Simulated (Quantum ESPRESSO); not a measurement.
# AlH3 (R-3c): cell and dielectric tensors by ph.x

Aim: the relaxed cell of AlH3 (R-3c) and its electronic and static dielectric tensors, which screen a charged defect from its periodic copies.

Calculated with Quantum ESPRESSO 7.5; Quantum ESPRESSO plane-wave DFT, PBEsol, GBRV 1.5 PBEsol potentials.

### Step 1. The starting structure

Symmetry: R-3c, No. 167, trigonal system. Conventional cell: a = 4.407 Å, b = 4.407 Å, c = 11.711 Å, α = 90.00°, β = 90.00°, γ = 120.00°. Nearest to Al lie 6 H at 1.71 Å. Nearest to H lie 2 Al at 1.71 Å. Farther neighbours are not listed.

### Step 2. Relaxing cell and atoms

Linear response needs a structure at rest, so cell and atoms are relaxed first, and a last SCF run takes the basis of the final cell.

File pw.in:

```
&CONTROL
  calculation = 'vc-relax'
  prefix = 'pwscf'
  outdir = './tmp'
  pseudo_dir = './pseudo'
  tprnfor = .true.
  tstress = .true.
  disk_io = 'low'
  nstep = 70
  forc_conv_thr = 0.00019
  etot_conv_thr = 0.0001
/
&SYSTEM
  ibrav = 0
  nat = 8
  ntyp = 2
  ecutwfc = 40
  ecutrho = 324
  nbnd = 10
  occupations = 'fixed'
/
&ELECTRONS
  conv_thr = 8d-09
  electron_maxstep = 100
  mixing_beta = 0.5
/
&IONS
  ion_dynamics = 'bfgs'
/
&CELL
  press_conv_thr = 0.3
/
ATOMIC_SPECIES
Al    26.9815 al_pbesol_v1.uspp.F.UPF
H      1.0080 h_pbesol_v1.4.uspp.F.UPF
CELL_PARAMETERS angstrom
   2.2037024000    1.2723082000    3.9035311000
  -2.2037024000    1.2723082000    3.9035311000
   0.0000000000   -2.5446163000    3.9035311000
ATOMIC_POSITIONS angstrom
Al     0.0000000000    0.0000000500    5.8552966500
Al     0.0000000000    0.0000000000    0.0000000000
H     -0.8095966946    1.1423537743    4.8794138750
H      1.3941057054    0.1299544757    4.8794138750
H      0.5845090109    1.2723082250    6.8311794250
H     -1.3941057054   -0.1299543757    6.8311794250
H      0.8095966946   -1.1423536743    6.8311794250
H     -0.5845090109   -1.2723081250    4.8794138750
K_POINTS automatic
7 7 7 0 0 0
```

Launch:

```sh
$ OMP_NUM_THREADS=1 mpirun -n 4 pw.x -nk 4 -in pw.in > pw.out
```

The log of the run:

```text
[shortened: banners, details of potentials and solvers, and blank lines are left out]
     Message from routine setup:
     using ibrav=0 with symmetry is DISCOURAGED, use correct ibrav instead
     K-points division:     npool     =       4
     G-vector sticks info
     bravais-lattice index     =            0
     lattice parameter (alat)  =       8.8055  a.u.
     unit-cell volume          =     443.1500 (a.u.)^3
     number of atoms/cell      =            8
     number of atomic types    =            2
     number of electrons       =        12.00
     number of Kohn-Sham states=           10
     kinetic-energy cutoff     =      40.0000  Ry
     charge density cutoff     =     324.0000  Ry
     scf convergence threshold =      8.0E-09
     mixing beta               =       0.5000
     number of iterations used =            8  plain     mixing
     energy convergence thresh.=      1.0E-04
     force convergence thresh. =      1.9E-04
     press convergence thresh. =      3.0E-01
     Exchange-correlation= SLA  PW   PSX  PSC
                           (   1   4  10   8   0   0   0)
     nstep                     =           70
     crystal axes: (cart. coord. in units of alat)
               a(1) = (   0.472930   0.273046   0.837725 )
               a(2) = (  -0.472930   0.273046   0.837725 )
               a(3) = (   0.000000  -0.546092   0.837725 )
     PseudoPot. # 1 for Al read from file:
     al_pbesol_v1.uspp.F.UPF
     Pseudo is Ultrasoft + core correction, Zval =  3.0
[...]
PseudoPot. # 2 for H  read from file:
     h_pbesol_v1.4.uspp.F.UPF
     Pseudo is Ultrasoft, Zval =  1.0
     atomic species   valence    mass     pseudopotential
     Al                3.00    26.98150     Al( 1.00)
     H                 1.00     1.00800     H ( 1.00)
     12 Sym. Ops., with inversion, found ( 6 have fractional translation)
     site n.     atom                  positions (alat units)
         1        Al     tau(   1) = (   0.0000000   0.0000000   1.2565874  )
         2        Al     tau(   2) = (   0.0000000   0.0000000   0.0000000  )
[...]
number of k points=    44
                       cart. coord. in units 2pi/alat
        k(    1) = (   0.0000000   0.0000000   0.0000000), wk =   0.0058309
        k(    2) = (   0.0000000  -0.1743992   0.0568433), wk =   0.0349854
[...]
Dense  grid:    43597 G-vectors     FFT dimensions: (  54,  54,  54)
     Smooth grid:    15161 G-vectors     FFT dimensions: (  36,  36,  36)
     starting charge      11.9952, renormalised to      12.0000
     Self-consistent Calculation
     iteration #  1     ecut=    40.00 Ry     beta= 0.50
     total energy              =     -20.23085655 Ry
     estimated scf accuracy    <       0.31244377 Ry
     iteration #  2     ecut=    40.00 Ry     beta= 0.50
[...]
total energy              =     -20.22716241 Ry
     estimated scf accuracy    <       0.00000017 Ry
     iteration #  7     ecut=    40.00 Ry     beta= 0.50
[...]
k = 0.0000 0.0000 0.0000 (  1911 PWs)   bands (ev):
    -7.6713  -1.1695  -0.4861  -0.4861   1.2246   1.2246   3.5460   6.9986
     7.1040   7.1040
          k = 0.0000-0.1744 0.0568 (  1896 PWs)   bands (ev):
    -7.4659  -1.4312  -0.9820  -0.5406   0.9531   1.0974   4.0351   6.7885
     6.8476   7.4250
     [... the bands of further k-points are left out ...]
     highest occupied, lowest unoccupied level (ev):     1.2856    3.5460
!    total energy              =     -20.22716242 Ry
     estimated scf accuracy    <          1.3E-09 Ry
[...]
convergence has been achieved in   7 iterations
     Forces acting on atoms (cartesian axes, Ry/au):
     atom    1 type  1   force =    -0.00000000    0.00000000    0.00000000
     atom    2 type  1   force =     0.00000000    0.00000000    0.00000000
[...]
Total force =     0.011824     Total SCF correction =     0.000003
          total   stress  (Ry/bohr**3)                   (kbar)     P=       14.98
   0.00010442  -0.00000000   0.00000000           15.36       -0.00        0.00
   0.00000000   0.00010442  -0.00000000            0.00       15.36       -0.00
[...]
number of scf cycles    =   1
     number of bfgs steps    =   0
     enthalpy           new  =     -20.2271624218 Ry
     new trust radius        =       0.0109905194 bohr
[...]
new unit-cell volume =    446.54409 a.u.^3 (    66.17101 Ang^3 )
[...]
CELL_PARAMETERS (angstrom)
   2.209455021   1.275629477   3.912972460
  -2.209455021   1.275629477   3.912972460
[...]
ATOMIC_POSITIONS (angstrom)
Al               0.0000000000        0.0000000500        5.8694586898
Al               0.0000000000        0.0000000000        0.0000000000
[...]
Self-consistent Calculation
[...]
c_bands:  1 eigenvalues not converged
[...]
End of self-consistent calculation
          k = 0.0000 0.0000 0.0000 (  1857 PWs)   bands (ev):
    -7.5548  -0.9668  -0.0099  -0.0099   1.3975   1.3975   3.8296   7.1574
     7.1815   7.1815
          k =-0.0000-0.1769 0.0565 (  1847 PWs)   bands (ev):
    -7.3411  -1.1033  -0.6796  -0.1176   1.1271   1.3230   4.2845   6.8477
     6.8875   7.6306
     [... the bands of further k-points are left out ...]
     highest occupied, lowest unoccupied level (ev):     1.5039    3.8296
!    total energy              =     -20.22917090 Ry
[...]
The total energy is the sum of the following terms:
     one-electron contribution =       5.45504542 Ry
     hartree contribution      =       1.48128853 Ry
     xc contribution           =     -12.68905620 Ry
     ewald contribution        =     -14.47644865 Ry
     convergence has been achieved in   9 iterations
     Forces acting on atoms (cartesian axes, Ry/au):
     atom    1 type  1   force =     0.00000000    0.00000000    0.00000000
     atom    2 type  1   force =    -0.00000000   -0.00000000   -0.00000000
[...]
Total force =     0.000074     Total SCF correction =     0.000000
          total   stress  (Ry/bohr**3)                   (kbar)     P=        0.08
   0.00000072   0.00000000   0.00000000            0.11        0.00        0.00
   0.00000000   0.00000072  -0.00000000            0.00        0.11       -0.00
[...]
JOB DONE.
```

The job ended after 56 s (4 MPI ranks of Arm Neoverse V1, shared host; peak memory 0.34 GiB; 3.7 min of CPU time).

The volume goes from 65.67 to 64.13 Å³, a change of -2.3 %.

### Step 3. Response to a field and to displacements

After an SCF run on the relaxed cell, ph.x solves the response to a uniform field (electronic tensor, Born charges) and to each displacement at the zone centre; dynmat.x imposes the sum rule and adds the polar modes' share, which gives the static tensor.

File pw.in:

```
&CONTROL
  calculation = 'scf'
  prefix = 'pwscf'
  outdir = './tmp'
  pseudo_dir = './pseudo'
  tprnfor = .true.
  disk_io = 'low'
/
&SYSTEM
  ibrav = 0
  nat = 8
  ntyp = 2
  ecutwfc = 40
  ecutrho = 324
  nbnd = 10
  occupations = 'fixed'
/
&ELECTRONS
  conv_thr = 8d-09
  electron_maxstep = 100
  mixing_beta = 0.5
/
ATOMIC_SPECIES
Al    26.9815 al_pbesol_v1.uspp.F.UPF
H      1.0080 h_pbesol_v1.4.uspp.F.UPF
CELL_PARAMETERS angstrom
   2.1720421621    1.2540291530    3.9243052561
  -2.1720421621    1.2540291530    3.9243052561
   0.0000000000   -2.5080582061    3.9243052556
ATOMIC_POSITIONS angstrom
Al     0.0000000000    0.0000000500    5.8864578839
Al     0.0000000000    0.0000000000    0.0000000000
H     -0.7544465493    1.2013185346    4.9053815694
H      1.4175956128    0.0527106684    4.9053815705
H      0.6631490637    1.2540291780    6.8675341980
H     -1.4175956128   -0.0527105684    6.8675341972
H      0.7544465493   -1.2013184347    6.8675341983
H     -0.6631490637   -1.2540290781    4.9053815697
K_POINTS automatic
6 6 6 0 0 0
```

File ph.in:

```
dielectric tensors
&INPUTPH
  prefix = 'pwscf'
  outdir = './tmp'
  tr2_ph = 1d-15
  epsil = .true.
  trans = .true.
  fildyn = 'dyn'
  alpha_mix(1) = 0.5
/
0.0 0.0 0.0
```

File dynmat.in:

```
&INPUT
  fildyn = 'dyn'
  asr = 'crystal'
  lperm = .true.
/
```

Launch:

```sh
$ OMP_NUM_THREADS=1 mpirun -n 4 pw.x -nk 4 -in pw.in > pw.out
$ OMP_NUM_THREADS=1 mpirun -n 4 ph.x -nk 4 -in ph.in > ph.out
$ OMP_NUM_THREADS=1 dynmat.x -in dynmat.in > dynmat.out
```

The log of the run:

```text
[shortened: banners, details of potentials and solvers, and blank lines are left out]
[banner, memory and clock lines left out]
     ./tmp/pwscf.save/
     IMPORTANT: XC functional enforced from input :
     Exchange-correlation= PBESOL
                           (   1   4  10   8   0   0   0)
     Any further DFT definition will be discarded
     Please, verify this is what you really want
     G-vector sticks info
     Number and degeneracy of irreps per q-point
       N         xq(1)         xq(2)         xq(3)   N irreps
       1   0.000000000   0.000000000   0.000000000      16
        1   1   1   2   2   2   1   1   1   1   1   2   2   2   2   2
     Calculation of q =    0.0000000   0.0000000   0.0000000
     dielectric tensors
     bravais-lattice index     =            0
     lattice parameter (alat)  =       8.8010  a.u.
     unit-cell volume          =     432.7993 (a.u.)^3
     number of atoms/cell      =            8
     number of atomic types    =            2
     kinetic-energy cut-off    =      40.0000  Ry
     charge density cut-off    =     324.0000  Ry
     convergence threshold     =      1.0E-15
     beta                      =       0.5000
     number of iterations used =            4
     Exchange-correlation= PBESOL
                           (   1   4  10   8   0   0   0)
     crystal axes: (cart. coord. in units of alat)
               a(1) = (  0.4664  0.2693  0.8426 )
               a(2) = ( -0.4664  0.2693  0.8426 )
               a(3) = (  0.0000 -0.5385  0.8426 )
     Atoms inside the unit cell:
     site n.  atom      mass           positions (alat units)
        1  Al     26.9815   tau(    1) = (    0.00000    0.00000    1.26392  )
        2  Al     26.9815   tau(    2) = (    0.00000    0.00000    0.00000  )
        3  H       1.0080   tau(    3) = (   -0.16199    0.25794    1.05327  )
        4  H       1.0080   tau(    4) = (    0.30438    0.01132    1.05327  )
        5  H       1.0080   tau(    5) = (    0.14239    0.26926    1.47457  )
        6  H       1.0080   tau(    6) = (   -0.30438   -0.01132    1.47457  )
        7  H       1.0080   tau(    7) = (    0.16199   -0.25794    1.47457  )
        8  H       1.0080   tau(    8) = (   -0.14239   -0.26926    1.05327  )
     Computing dynamical matrix for
                    q = (   0.0000000   0.0000000   0.0000000 )
     13 Sym.Ops. (with q -> -q+G )
     G cutoff =  635.7013  (  42697 G-vectors)     FFT grid: ( 54, 54, 54)
     G cutoff =  313.9266  (  14867 G-vectors)  smooth grid: ( 36, 36, 36)
     number of k points=    32
                       cart. coord. in units 2pi/alat
        k(    1) = (   0.0000000   0.0000000   0.0000000), wk =   0.0092593
[... left out ...]
     PseudoPot. # 1 for Al read from file:
     al_pbesol_v1.uspp.F.UPF
     Pseudo is Ultrasoft + core correction, Zval =  3.0
[...]
PseudoPot. # 2 for H  read from file:
     h_pbesol_v1.4.uspp.F.UPF
     Pseudo is Ultrasoft, Zval =  1.0
     Mode symmetry, D_3d (-3m)  point group:
     Electric field:
     Dielectric constant
     Born effective charges as d Force / d E
     Atomic displacements:
     There are   16 irreducible representations
[... left out ...]
      E*y (       -0.19947       -0.75586        0.19538 )
      E*z (        0.33364        0.19263       -0.94101 )
           atom    7  H     Mean Z*:       -0.89435
      E*x (       -0.98619        0.19947       -0.33840 )
      E*y (        0.19947       -0.75586        0.19538 )
      E*z (       -0.33364        0.19263       -0.94101 )
           atom    8  H     Mean Z*:       -0.89435
      E*x (       -0.64069       -0.00000       -0.00000 )
      E*y (        0.00000       -1.10136       -0.39075 )
      E*z (       -0.00000       -0.38526       -0.94101 )
     Representation #   1 mode #   1
     Self-consistent Calculation
[... left out ...]
     Self-consistent Calculation
[... left out ...]
     Self-consistent Calculation
[... left out ...]
     Self-consistent Calculation
[... left out ...]
          Dielectric constant in cartesian axis
          (       5.003684483       0.000000000       0.000000000 )
          (       0.000000000       5.003684530      -0.000000035 )
          (       0.000000000      -0.000000035       5.212647897 )
[... left out ...]
     freq (    1) =      -0.203935 [THz] =      -6.802550 [cm-1]
     freq (    2) =      -0.068019 [THz] =      -2.268868 [cm-1]
     freq (    3) =      -0.068019 [THz] =      -2.268868 [cm-1]
     freq (    4) =       8.589152 [THz] =     286.503265 [cm-1]
     freq (    5) =       8.589152 [THz] =     286.503267 [cm-1]
     freq (    6) =      10.672708 [THz] =     356.003229 [cm-1]
     freq (    7) =      15.677981 [THz] =     522.961157 [cm-1]
     freq (    8) =      16.372150 [THz] =     546.116149 [cm-1]
     freq (    9) =      16.372150 [THz] =     546.116151 [cm-1]
     freq (   10) =      17.691745 [THz] =     590.133093 [cm-1]
     freq (   11) =      17.691745 [THz] =     590.133096 [cm-1]
     freq (   12) =      25.108570 [THz] =     837.531756 [cm-1]
     freq (   13) =      25.341907 [THz] =     845.315017 [cm-1]
     freq (   14) =      26.846546 [THz] =     895.504374 [cm-1]
     freq (   15) =      26.846546 [THz] =     895.504378 [cm-1]
     freq (   16) =      29.620972 [THz] =     988.049266 [cm-1]
     freq (   17) =      31.118900 [THz] =    1038.014768 [cm-1]
     freq (   18) =      31.118900 [THz] =    1038.014772 [cm-1]
     freq (   19) =      45.638877 [THz] =    1522.349062 [cm-1]
     freq (   20) =      45.638877 [THz] =    1522.349065 [cm-1]
     freq (   21) =      50.163992 [THz] =    1673.290659 [cm-1]
     freq (   22) =      51.361781 [THz] =    1713.244611 [cm-1]
     freq (   23) =      51.361782 [THz] =    1713.244618 [cm-1]
     freq (   24) =      57.999000 [THz] =    1934.638397 [cm-1]
[... left out ...]
     freq (   1-   1) =         -6.8  [cm-1]   --> A_2u L_2'       I
     freq (   2-   3) =         -2.3  [cm-1]   --> E_u  L_3'       I
     freq (   4-   5) =        286.5  [cm-1]   --> E_u  L_3'       I
     freq (   6-   6) =        356.0  [cm-1]   --> A_1u L_1'
     freq (   7-   7) =        523.0  [cm-1]   --> A_2u L_2'       I
     freq (   8-   9) =        546.1  [cm-1]   --> E_g  L_3        R
     freq (  10-  11) =        590.1  [cm-1]   --> E_u  L_3'       I
     freq (  12-  12) =        837.5  [cm-1]   --> A_1g L_1        R
     freq (  13-  13) =        845.3  [cm-1]   --> A_2g L_2
     freq (  14-  15) =        895.5  [cm-1]   --> E_u  L_3'       I
     freq (  16-  16) =        988.0  [cm-1]   --> A_1u L_1'
     freq (  17-  18) =       1038.0  [cm-1]   --> E_g  L_3        R
     freq (  19-  20) =       1522.3  [cm-1]   --> E_g  L_3        R
     freq (  21-  21) =       1673.3  [cm-1]   --> A_2u L_2'       I
     freq (  22-  23) =       1713.2  [cm-1]   --> E_u  L_3'       I
     freq (  24-  24) =       1934.6  [cm-1]   --> A_2g L_2
```

It took 2.3 min on 4 MPI ranks; peak memory 0.5 GiB.

dynmat.x ends with

```
# mode   [cm-1]    [THz]      IR
    1      0.00    0.0000    0.0000
    2      0.00    0.0000    0.0000
    3      0.00    0.0000    0.0000
    4    286.46    8.5880    5.6222
    5    286.46    8.5880    5.6222
    6    356.00   10.6727    0.0000
    7    522.74   15.6713   68.7617
    8    546.12   16.3721    0.0000
    9    546.12   16.3722    0.0000
   10    590.02   17.6884   20.3175
   11    590.02   17.6884   20.3175
   12    837.53   25.1086    0.0000
   13    845.31   25.3419    0.0000
   14    895.26   26.8392   43.0052
   15    895.26   26.8392   43.0052
   16    988.05   29.6210    0.0000
   17   1038.01   31.1189    0.0000
   18   1038.01   31.1189    0.0000
   19   1522.35   45.6389    0.0000
   20   1522.35   45.6389    0.0000
   21   1673.29   50.1639   86.8538
   22   1713.15   51.3589   65.1503
   23   1713.15   51.3589   65.1503
   24   1934.64   57.9990    0.0000

Electronic dielectric permittivity tensor (relative, adimensional)
         5.003684    0.000000    0.000000
         0.000000    5.003685   -0.000000
         0.000000   -0.000000    5.212648

 ... with zone-center polar mode contributions
        11.745559   -0.000000   -0.000000
        -0.000000   11.745558   -0.000000
        -0.000000   -0.000000   14.612630
```

Electronic dielectric tensor:

```
5.00 0.00 0.00
0.00 5.00 0.00
0.00 0.00 5.21
```

Static dielectric tensor:

```
11.75  0.00  0.00
 0.00 11.75  0.00
 0.00  0.00 14.61
```

Optical modes at the zone centre without the long-range field (cm⁻¹): 286, 286, 356, 523, 546, 546, 590, 590, 838, 845, 895, 895, 988, 1038, 1038, 1522, 1522, 1673, 1713, 1713, 1935.

### Step 4. Results

```json
{
  "electronic dielectric constant, mean": "5.07",
  "static dielectric constant, mean": "12.70",
  "lowest optical mode": "286 cm⁻¹",
  "highest optical mode without the long-range field": "1935 cm⁻¹"
}
```

In words: The electrons alone screen by 5.07 on average and the ions raise this to 12.70, so the ions give 60 % of the static constant. The static tensor is anisotropic, from 11.75 to 14.61. All optical modes are real, so the cell is stable against zone-centre distortions; other wavevectors weren't tested. A semilocal functional tends to give too large an electronic constant, the mesh wasn't converged for it, and all is harmonic and at 0 K.

[Logs are printed without paths, hosts, clocks, repeated set-up lines and the standing remarks that a program may print on its own settings, such as how far it seeks lower states.]

[Hosts, paths, dates, database ids (printed as entryN), source tags and the programs' standing remarks are cut or masked in the printed files.]
